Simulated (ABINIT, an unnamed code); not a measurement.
# MgS (F-43m): elastic constants by linear response, part 2 of 3

Aim: elastic and dielectric response of MgS (F-43m).

ABINIT 10.8.3; DFT LDA, scalar-relativistic, plane waves, PseudoDojo norm-conserving pseudopotentials.

So far. Step 3 (Relaxation): The volume changes by -3.7 % in this run and stands -3.7 % from the first cell. The relaxed cell has a = 5.596 Å (conventional setting).

### 6. Linear response at Γ

The derivative of the wavefunctions by k comes first, since the response to a field is built on it; then the field and the displacements that symmetry doesn't supply are solved at q = 0. Strain perturbations add the elastic and piezoelectric tensors.

It reads the wavefunctions written in step 4.

Input file dfpt_gamma.abi:

```
ndtset 2

# common to the responses
getwfk_filepath "gso_WFK"
kptopt 2
nqpt 1
qpt 0.0 0.0 0.0
asr 0
chneut 0

# d/dk
rfelfd1 2
rfdir1 1 1 1
iscf1 -3
tolwfr1 1.0d-20

# displacements, field, strain
rfphon2 1
rfatpol2 1 2
rfdir2 1 1 1
rfelfd2 3
getddk2 1
rfstrs2 3
tolvrs2 1.0d-10
prtwf2 0

# basis, mesh and filling
ecut 47.0
ecutsm 3.0
ngkpt 8 8 8
nshiftk 1
shiftk 0.0 0.0 0.0
istwfk *1
occopt 1
nband 8
nstep 100
diemac 9.0
prtebands 0
prtgsr 0

# cell and atoms
acell 3*1.0 Angstrom
rprim 
    -2.798193237 0.0 2.798193237
    0.0 2.798193237 2.798193237
    -2.798193237 2.798193237 0.0
ntypat 2
znucl 12 16
natom 2
typat 1 2
xred 
    0.0 0.0 0.0
    0.75 0.75 0.75
pp_dirpath "./pseudo"
pseudos "Mg.upf, S.upf"
```

The run is started by

```sh
OMP_NUM_THREADS=1 mpirun -n 4 abinit dfpt_gamma.abi > dfpt_gamma.log
```

Numbers of over 12 decimals in the logs are rounded to 6 here.

dfpt_gamma.abo, the main output file:

```text
[banners, grids, parts of the stress and lines that vanish by symmetry left out]
- input  file    -> dfpt_gamma.abi
- output file    -> dfpt_gamma.abo
- root for input  files -> dfpt_gammai
[...]
DATASET    1 : space group F-4 3 m (#216); Bravais cF (face-center cubic)
[...]
nfft =      110592          nkpt =         260
[...]
DATASET    2 : space group F-4 3 m (#216); Bravais cF (face-center cubic)
[...]
nfft =      110592          nkpt =         260
[...]
== DATASET  1 ==================================================================
[...]
cutoff_energies: {ecut:  47.0, pawecutdg:  -1.0, }
[...]
- 16.00000   6.00000  180309                  znucl, zion, pspdat
[...]
Perturbation : derivative vs k along direction   1
[...]
-ETOT  1  -18.885564545243     -1.889E+01 1.571E-01 0.000E+00
 ETOT  2  -18.901678444704     -1.611E-02 8.088E-04 0.000E+00
 ETOT  3  -18.901717909731     -3.947E-05 6.375E-06 0.000E+00
 ETOT  4  -18.901718057031     -1.473E-07 4.941E-08 0.000E+00
 ETOT  5  -18.901718057717     -6.862E-10 9.067E-10 0.000E+00
[...]
At SCF step   11   max residual=  9.96E-21 < tolwfr=  1.00E-20 =>converged.
[...]
Perturbation : derivative vs k along direction   2
[...]
-ETOT  1  -18.885601437795     -1.889E+01 1.668E-01 0.000E+00
[...]
At SCF step   11   max residual=  9.96E-21 < tolwfr=  1.00E-20 =>converged.
[...]
Perturbation : derivative vs k along direction   3
[...]
-ETOT  1  -18.885564543664     -1.889E+01 1.571E-01 0.000E+00
[...]
At SCF step   11   max residual=  9.96E-21 < tolwfr=  1.00E-20 =>converged.
[...]
1        1       1.1997834952   -0.0000000000
     1        2      -0.5998917476   -0.0000000000
     1        3      -0.5998917476    0.0000000000
     2        1      -0.5998917476   -0.0000000000
     2        2       1.1997834952    0.0000000000
     2        3       0.5998917476    0.0000000000
     3        1      -0.5998917476    0.0000000000
     3        2       0.5998917476    0.0000000000
     3        3       1.1997834952   -0.0000000000
[...]
== DATASET  2 ==================================================================
[...]
cutoff_energies: {ecut:  47.0, pawecutdg:  -1.0, }
[...]
Perturbation : displacement of atom   1   along direction   1
[...]
-ETOT  1   5.289669     -1.485E+04 1.900E+01 3.471E+02
[...]
At SCF step   10       vres2   =  7.37E-12 < tolvrs=  1.00E-10 =>converged.
[...]
Perturbation : displacement of atom   2   along direction   1
[...]
-ETOT  1   4.254625     -3.945E+02 1.602E+00 4.135E+03
[...]
At SCF step   10       vres2   =  6.92E-11 < tolvrs=  1.00E-10 =>converged.
[...]
Perturbation : homogeneous electric field along direction   1
[...]
-ETOT  1  -69.881858910714     -6.988E+01 2.993E+00 6.365E+04
[...]
At SCF step   11       vres2   =  9.12E-12 < tolvrs=  1.00E-10 =>converged.
[...]
-ETOT  1   7.304807     -7.661E+01 1.657E+01 2.196E+04
[...]
At SCF step   10       vres2   =  3.68E-11 < tolvrs=  1.00E-10 =>converged.
[...]
-ETOT  1   7.305062     -7.661E+01 1.657E+01 2.196E+04
[...]
-ETOT  1   7.304550     -7.661E+01 1.657E+01 2.196E+04
[...]
-ETOT  1   1.761696     -4.627E+01 2.478E+00 8.076E+03
[...]
-ETOT  1   1.761588     -4.627E+01 2.478E+00 8.075E+03
[...]
At SCF step   10       vres2   =  7.59E-12 < tolvrs=  1.00E-10 =>converged.
[...]
-ETOT  1   1.761486     -4.627E+01 2.478E+00 8.075E+03
[...]
ETOT  9  0.562253     -6.253E-12 4.208E-14 9.961E-10
 ETOT 10  0.562253     -2.274E-13 6.726E-16 7.711E-12
 At SCF step   10       vres2   =  7.71E-12 < tolvrs=  1.00E-10 =>converged.
[...]
Dielectric tensor, in cartesian coordinates,
[...]
1    4   1    4         4.2128913825        -0.0000000000
   1    4   2    4        -0.0000000000        -0.0000000000
   1    4   3    4         0.0000000000        -0.0000000000
   2    4   1    4         0.0000000000        -0.0000000000
   2    4   2    4         4.2128913825        -0.0000000000
   2    4   3    4        -0.0000000000        -0.0000000000
   3    4   1    4         0.0000000000        -0.0000000000
   3    4   2    4        -0.0000000000        -0.0000000000
   3    4   3    4         4.2128913825        -0.0000000000
  Effective charges, in cartesian coordinates,
[...]
1    1   1    4         1.8739813121         0.0000000000
   2    1   1    4         0.0000000000         0.0000000000
   3    1   1    4        -0.0000000000         0.0000000000
   1    2   1    4        -1.8764223477         0.0000000000
   2    2   1    4         0.0000000000         0.0000000000
[...]
Effective charges, in cartesian coordinates,
[...]
Rigid-atom elastic tensor , in cartesian coordinates,
[...]
Rigid-atom proper piezoelectric tensor, in cartesian coordinates,
[...]
2    4   2    6        -0.0074488117         0.0000000000
   2    4   3    6        -0.0000000000         0.0000000000
   3    4   1    5        -0.0000000000         0.0000000000
   3    4   2    5        -0.0000000000         0.0000000000
   3    4   3    5         0.0000000000         0.0000000000
   3    4   1    6         0.0000000000         0.0000000000
   3    4   2    6         0.0000000000         0.0000000000
   3    4   3    6        -0.0074488117         0.0000000000
  Phonon wavevector (reduced coordinates) :  0.00000  0.00000  0.00000
 Phonon energies in Hartree :
[...]
Phonon frequencies in cm-1    :
-  2.901512E+00  2.901512E+00  2.901512E+00  3.432974E+02  3.432974E+02
-  3.432974E+02
  Phonon at Gamma, with non-analyticity in the
[...]
Phonon energies in Hartree :
[...]
Phonon frequencies in cm-1    :
-  2.901512E+00  2.901512E+00  2.905415E+00  3.432974E+02  3.432974E+02
-  4.308535E+02
  Phonon at Gamma, with non-analyticity in the
[...]
Phonon energies in Hartree :
[...]
Phonon frequencies in cm-1    :
-  2.901512E+00  2.901512E+00  2.905415E+00  3.432974E+02  3.432974E+02
-  4.308535E+02
  Phonon at Gamma, with non-analyticity in the
[...]
Phonon energies in Hartree :
[...]
Phonon frequencies in cm-1    :
-  2.901512E+00  2.901512E+00  2.905415E+00  3.432974E+02  3.432974E+02
-  4.308535E+02
[...]
fcart2     0.0000000000E+00  0.0000000000E+00  0.0000000000E+00
           strten2     0.0000000000E+00  0.0000000000E+00  0.0000000000E+00
================================================================================
```

Read from the output:

| Item | Value |
| --- | --- |
| miss of the charge sum rule | 0.002441 e |
| largest acoustic frequency at the zone centre before the sum rule | 2.9 cm⁻¹ |
| highest optical zone-centre mode (no LO-TO term) | 343.3 cm⁻¹ |
| lowest optical zone-centre mode | 343.3 cm⁻¹ |
| mean high-frequency dielectric constant | 4.213 |
| largest Born charge in size (third of the trace) | 1.876 e |

Born charge (rows field, columns displacement), before the sum rule (e), principal values of the symmetric part by kind of site:

```csv
atom,atoms with these values,low,middle,high,mean
Mg1,1,1.87,1.87,1.87,1.87
S2,1,-1.88,-1.88,-1.88,-1.88
```

In full for Mg1:

```
1.87 0.00 0.00
0.00 1.87 0.00
0.00 0.00 1.87
```

High-frequency dielectric tensor:

```
4.21 0.00 0.00
0.00 4.21 0.00
0.00 0.00 4.21
```

The acoustic modes at Γ come out as far as 2.9 cm⁻¹ from zero, where they should vanish, a small numerical error; the Born charges miss their sum rule by 0.0024 e, which is good.

### 7. Zone-centre analysis

anaddb reads the merged derivatives, imposes the acoustic sum rule and charge neutrality, and adds the LO-TO term along chosen directions. Relaxed-ion constants follow from the clamped ones, the internal strain and the force constants.

Input file anaddb.abi:

```
ddb_filepath "gamma_DDB"
output_file "anaddb.abo"
outdata_prefix "anaddb"
asr 1
chneut 1
enunit 2
eivec 1
nph1l 1
qph1l 0.0 0.0 0.0 1.0
dieflag 3
nph2l 3
qph2l 
    1.0 0.0 0.0 0.0
    0.0 0.0 1.0 0.0
    1.0 1.0 1.0 0.0
elaflag 3
instrflag 1
piezoflag 3
```

Input file mrgddb.in:

```
gamma_DDB
merged
2
dfpt_gammao_DS2_DDB
gso_DDB
```

The run is started by

```sh
mrgddb < mrgddb.in > mrgddb.log
OMP_NUM_THREADS=1 anaddb anaddb.abi > anaddb.log
```

anaddb.abo, the main output file:

```text
[banners, grids, parts of the stress and lines that vanish by symmetry left out]
-outvars_anaddb: echo values of input variables ----------------------

 Flags :
[...]
Dielectric Tensor and Effective Charges
[...]
Effective charge tensors after
[...]
Phonon wavevector (reduced coordinates) :  0.00000  0.00000  0.00000
 Phonon energies in Hartree :
[...]
Phonon energies in meV     :
-  0.000000E+00  0.000000E+00  0.000000E+00  4.256146E+01  4.256146E+01
-  4.256146E+01
 Phonon frequencies in cm-1    :
-  0.000000E+00  0.000000E+00  0.000000E+00  3.432813E+02  3.432813E+02
-  3.432813E+02
 Phonon frequencies in Thz     :
-  0.000000E+00  0.000000E+00  0.000000E+00  1.029131E+01  1.029131E+01
-  1.029131E+01
 Phonon energies in Kelvin  :
-  0.000000E+00  0.000000E+00  0.000000E+00  4.939052E+02  4.939052E+02
-  4.939052E+02
[...]
-  1  0.00000000E+00  0.00000000E+00 -3.11955069E-03
-     0.00000000E+00  0.00000000E+00  0.00000000E+00
-  2  0.00000000E+00  0.00000000E+00 -3.11955109E-03
-     0.00000000E+00  0.00000000E+00  0.00000000E+00
[...]
-  1  0.00000000E+00  3.11955069E-03  0.00000000E+00
-     0.00000000E+00  0.00000000E+00  0.00000000E+00
-  2  0.00000000E+00  3.11955109E-03  0.00000000E+00
-     0.00000000E+00  0.00000000E+00  0.00000000E+00
[...]
-  1  3.11955070E-03  0.00000000E+00  0.00000000E+00
-     0.00000000E+00  0.00000000E+00  0.00000000E+00
-  2  3.11955110E-03  0.00000000E+00  0.00000000E+00
-     0.00000000E+00  0.00000000E+00  0.00000000E+00
[...]
-  1  1.39226789E-07 -1.01600612E-07 -3.58316399E-03
-     0.00000000E+00  0.00000000E+00  0.00000000E+00
-  2 -1.05529429E-07  0.00000000E+00  2.71592308E-03
-     0.00000000E+00  0.00000000E+00  0.00000000E+00
[...]
-  1  4.28959421E-07  3.58316396E-03 -1.01583944E-07
-     0.00000000E+00  0.00000000E+00  0.00000000E+00
-  2 -3.25137448E-07 -2.71592306E-03  0.00000000E+00
-     0.00000000E+00  0.00000000E+00  0.00000000E+00
[...]
-  1  3.58316396E-03 -4.28955473E-07  1.39238952E-07
-     0.00000000E+00  0.00000000E+00  0.00000000E+00
-  2 -2.71592306E-03  3.25134456E-07 -1.05538648E-07
-     0.00000000E+00  0.00000000E+00  0.00000000E+00
[...]
-     1          0.000000    -0.000000     0.000000     0.000000
-     2         -0.000000    -0.000000    -0.000000     0.000000
-     3         -0.000000     0.000000    -0.000000     0.000000
-     4          0.000102    -0.000074    -2.627154     2.627154
-     5          0.000315     2.627154    -0.000074     2.627154
-     6          2.627154    -0.000315     0.000102     2.627154
[...]
-   1     Real    0.0000E+00  0.0000E+00  0.0000E+00  0.0000E+00  0.0000E+00  0.0000E+00  0.0000E+00
[...]
-   2     Real    0.0000E+00  0.0000E+00  0.0000E+00  0.0000E+00  0.0000E+00  0.0000E+00  0.0000E+00
[...]
-   3     Real    0.0000E+00  0.0000E+00  0.0000E+00  0.0000E+00  0.0000E+00  0.0000E+00  0.0000E+00
[...]
-   4     Real    2.1065E-13  1.1218E-13  1.3952E-04 -1.5372E-13 -5.4213E-09  3.9562E-09  1.3952E-04
[...]
-   5     Real    1.9996E-12  1.3952E-04  1.1214E-13  1.6703E-08 -4.7354E-13 -3.9556E-09  1.3952E-04
[...]
-   6     Real    1.3952E-04  1.9996E-12  2.1069E-13 -1.6703E-08  5.4218E-09 -6.4907E-13  1.3952E-04
[...]
Phonon at Gamma, with non-analyticity in the
[...]
Phonon energies in Hartree :
[...]
Phonon energies in meV     :
-  0.000000E+00  0.000000E+00  0.000000E+00  4.256146E+01  4.256146E+01
-  5.341918E+01
 Phonon frequencies in cm-1    :
-  0.000000E+00  0.000000E+00  0.000000E+00  3.432813E+02  3.432813E+02
-  4.308548E+02
 Phonon frequencies in Thz     :
-  0.000000E+00  0.000000E+00  0.000000E+00  1.029131E+01  1.029131E+01
-  1.291670E+01
 Phonon energies in Kelvin  :
-  0.000000E+00  0.000000E+00  0.000000E+00  4.939052E+02  4.939052E+02
-  6.199039E+02
[...]
-  1  0.00000000E+00  0.00000000E+00 -3.11955069E-03
-     0.00000000E+00  0.00000000E+00  0.00000000E+00
-  2  0.00000000E+00  0.00000000E+00 -3.11955109E-03
-     0.00000000E+00  0.00000000E+00  0.00000000E+00
[...]
Phonon at Gamma, with non-analyticity in the
[...]
Phonon energies in Hartree :
[...]
Phonon energies in meV     :
-  0.000000E+00  0.000000E+00  0.000000E+00  4.256146E+01  4.256146E+01
-  5.341918E+01
 Phonon frequencies in cm-1    :
-  0.000000E+00  0.000000E+00  0.000000E+00  3.432813E+02  3.432813E+02
-  4.308548E+02
 Phonon frequencies in Thz     :
-  0.000000E+00  0.000000E+00  0.000000E+00  1.029131E+01  1.029131E+01
-  1.291670E+01
 Phonon energies in Kelvin  :
-  0.000000E+00  0.000000E+00  0.000000E+00  4.939052E+02  4.939052E+02
-  6.199039E+02
[...]
Phonon at Gamma, with non-analyticity in the
[...]
Phonon energies in Hartree :
[...]
Phonon energies in meV     :
-  0.000000E+00  0.000000E+00  0.000000E+00  4.256146E+01  4.256146E+01
-  5.341918E+01
 Phonon frequencies in cm-1    :
-  0.000000E+00  0.000000E+00  0.000000E+00  3.432813E+02  3.432813E+02
-  4.308548E+02
 Phonon frequencies in Thz     :
-  0.000000E+00  0.000000E+00  0.000000E+00  1.029131E+01  1.029131E+01
-  1.291670E+01
 Phonon energies in Kelvin  :
-  0.000000E+00  0.000000E+00  0.000000E+00  4.939052E+02  4.939052E+02
-  6.199039E+02
[...]
-  1  6.89582879E-07 -3.11954986E-03 -2.22188898E-06
-     0.00000000E+00  0.00000000E+00  0.00000000E+00
-  2  6.89631521E-07 -3.11955021E-03 -2.22184071E-06
-     0.00000000E+00  0.00000000E+00  0.00000000E+00
[...]
-  1  3.11955060E-03  6.89265651E-07  5.23208042E-07
-     0.00000000E+00  0.00000000E+00  0.00000000E+00
-  2  3.11955096E-03  6.89217191E-07  5.23159560E-07
-     0.00000000E+00  0.00000000E+00  0.00000000E+00
[...]
-  1  5.30033296E-04  2.22673587E-03 -2.75676917E-03
-     0.00000000E+00  0.00000000E+00  0.00000000E+00
-  2 -4.01748194E-04 -1.68779419E-03  2.08954238E-03
-     0.00000000E+00  0.00000000E+00  0.00000000E+00
[...]
-  1  2.87722798E-03 -1.89763629E-03 -9.79591689E-04
-     0.00000000E+00  0.00000000E+00  0.00000000E+00
-  2 -2.18084629E-03  1.43834729E-03  7.42499001E-04
-     0.00000000E+00  0.00000000E+00  0.00000000E+00
[...]
Direction                     Dielectric constant
[...]
Elastic Tensor (clamped ion) (unit:10^2GP):
[...]
Elastic Tensor (relaxed ion) (unit:10^2GP):
[...]
Calculation of the tensor related to piezoelectric effetc
[...]
Proper piezoelectric constants (clamped ion) (unit:c/m^2)
[...]
Increase cutoff energy or k-points sampling.
[...]
Proper piezoelectric constants (relaxed ion) (unit:c/m^2)
[...]
-0.00000000      0.33684850      0.00000000
      0.00000000      0.00000000      0.33684850
-
```

This step gave:

```yaml
mean_static_dielectric_constant: 6.636
highest_mode_moved_by_the_lo_to_term: 430.9 cm⁻¹
```

No LO-TO term; unit eigenvectors of the mass-weighted matrix, from anaddb's displacements. Modes at Γ, with each element's share of the kinetic energy:

```csv
mode,frequency (cm⁻¹),symmetry,Mg %,S %
1,0.0,acoustic,43,57
2,0.0,acoustic,43,57
3,0.0,acoustic,43,57
4,343.3,T2,57,43
5,343.3,T2,57,43
6,343.3,T2,57,43
```

Displacements in mode 4 (343.3 cm⁻¹), the largest set to 1:
```
Mg1  0.00  0.00 -1.00
S2   0.00  0.00  0.76
```

Trace of the oscillator strength, degenerate modes summed. Infrared lines, with heights relative to the strongest:

```csv
position (cm⁻¹),lines merged,"IR intensity, relative"
343,3,100
```

Static dielectric tensor (ions relaxed, fixed cell):

```
6.64 0.00 0.00
0.00 6.64 0.00
0.00 0.00 6.64
```

C, clamped ions (GPa):

```
74.59 54.77 54.77  0.00  0.00  0.00
54.77 74.59 54.77  0.00  0.00  0.00
54.77 54.77 74.59  0.00  0.00  0.00
 0.00  0.00  0.00 55.94  0.00  0.00
 0.00  0.00  0.00  0.00 55.94  0.00
 0.00  0.00  0.00  0.00  0.00 55.94
```

C, relaxed ions (GPa):

```
74.59 54.77 54.77  0.00  0.00  0.00
54.77 74.59 54.77  0.00  0.00  0.00
54.77 54.77 74.59  0.00  0.00  0.00
 0.00  0.00  0.00 28.81  0.00  0.00
 0.00  0.00  0.00  0.00 28.81  0.00
 0.00  0.00  0.00  0.00  0.00 28.81
```

Piezoelectric e, clamped ions (C/m²). Tensor:

```csv
field along,xx,yy,zz,yz,xz,xy
x,0,0,0,-0.4262,0,0
y,0,0,0,0,-0.4262,0
z,0,0,0,0,0,-0.4262
```

Piezoelectric e, relaxed ions (C/m²). Tensor:

```csv
field along,xx,yy,zz,yz,xz,xy
x,0,0,0,0.3368,0,0
y,0,0,0,0,0.3368,0
z,0,0,0,0,0,0.3368
```

The rule moves no optical mode by more than 0.1 cm⁻¹.

(Part 2 of 3 ends here.)

[Host names and launcher messages were left out of these logs when they were recorded.]

[Logs are printed without paths, hosts, clocks, repeated set-up lines and the standing remarks that a program may print on its own settings, such as how far it seeks lower states.]

[Hosts, paths, dates, database ids (printed as entryN), source tags and the programs' standing remarks are cut or masked in the printed files.]
